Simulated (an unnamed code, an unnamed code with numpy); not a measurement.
## MgO: pressure against V/V0, fitted and tested on a withheld row

System: MgO, 1 Mg and 1 O in the cell, space group P-6m2. Cell as run: a = 2.904, b = 2.904, c = 2.651 Å, angles 90.0, 90.0, 120.0°, 2 atoms. From the study “MgO: band edges against volume”.

Method: DFT r2SCAN, scalar-relativistic, plane waves, PAW; PAW set soft_1 (unnamed code). Settings shared by all rows: cutoff 600 eV, 9×9×8 k-mesh. A parabola through the 5 volumes nearest rest with the conduction minimum at Γ gives dE_g/dlnV = -8.43 eV at V/V0 = 1, and the pressures give a bulk modulus of 153 GPa there, so the gap moves by 55 meV/GPa. Semilocal functionals usually give gaps that are too small, and light masses that are too light along with them.

The table, with one value held back:

| V/V0 | pressure (GPa) |
| --- | --- |
| 0.88 | ? |
| 0.91 | 17.41 |
| 0.94 | 10.70 |
| 0.96 | 6.76 |
| 0.98 | 3.20 |
| 1 | -0.01 |
| 1.02 | -2.91 |
| 1.04 | -5.54 |
| 1.06 | -7.92 |

What pressure should the row at V/V0 = 0.88 hold? Fit a suitable law to the other rows.

**Law.** The bulk modulus is B = −dP/d ln V, and it changes with volume, so the pressure is fitted as a parabola in u = ln(V/0.98). In symbols, P = c0 + c1 u + c2 u², with pressure in GPa.

**Fit.** Least squares on 8 rows gives c0 = 3.208, c1 = -166.988 and c2 = 327.082.

| V/V0 | u | computed | fit | computed − fit |
| --- | --- | --- | --- | --- |
| 0.91 | -0.074108 | 17.41 | 17.379 | 0.031 |
| 0.94 | -0.041673 | 10.70 | 10.735 | -0.035 |
| 0.96 | -0.020619 | 6.76 | 6.790 | -0.030 |
| 0.98 | 0 | 3.20 | 3.208 | -0.008 |
| 1 | 0.020203 | -0.01 | -0.032 | 0.022 |
| 1.02 | 0.040005 | -2.91 | -2.949 | 0.039 |
| 1.04 | 0.059423 | -5.54 | -5.560 | 0.020 |
| 1.06 | 0.078472 | -7.92 | -7.882 | -0.038 |

At V = 0.98, where u = 0, the slope gives B = −dP/d ln V = 167 GPa. The fit crosses zero pressure at u = 0.02, V = 0.9998.

**Prediction.** At V/V0 = 0.88, u = -0.10763, so the law predicts 24.970 GPa. The computed value is 25.27 GPa, 0.300 above the prediction (1.2 % of it). The row lies beyond the fitted rows, so this is an extrapolation. The miss is 10 times the rms residual of the fit, 0.030.

Wall times in the study that this comes from, which may hold more runs than are used here (unnamed code, r2SCAN, MgO, 2 atoms, cutoff 600 eV), all on 4 threads of Arm Neoverse V1, shared host:

| run | k-mesh | dense mesh | runs | wall time |
| --- | --- | --- | --- | --- |
| SCF | 9×9×6 | – | 1 | 1.4 s |
| cell relaxation | 9×9×8 | – | 11 | 3.3 to 8.6 s each |
| SCF, dense-mesh levels and bands, from a saved state | 9×9×8 | 18×18×12 | 9 | 4 to 5.1 s each |
| SCF and states at listed k-points, from a saved state | 9×9×8 | – | 9 | 2.8 to 3.4 s each |

Each time is that of one step. Some steps read the files of earlier runs, which need not all be listed here.

[Hosts, paths, dates, database ids (printed as entryN), source tags and the programs' standing remarks are cut or masked in the printed files.]
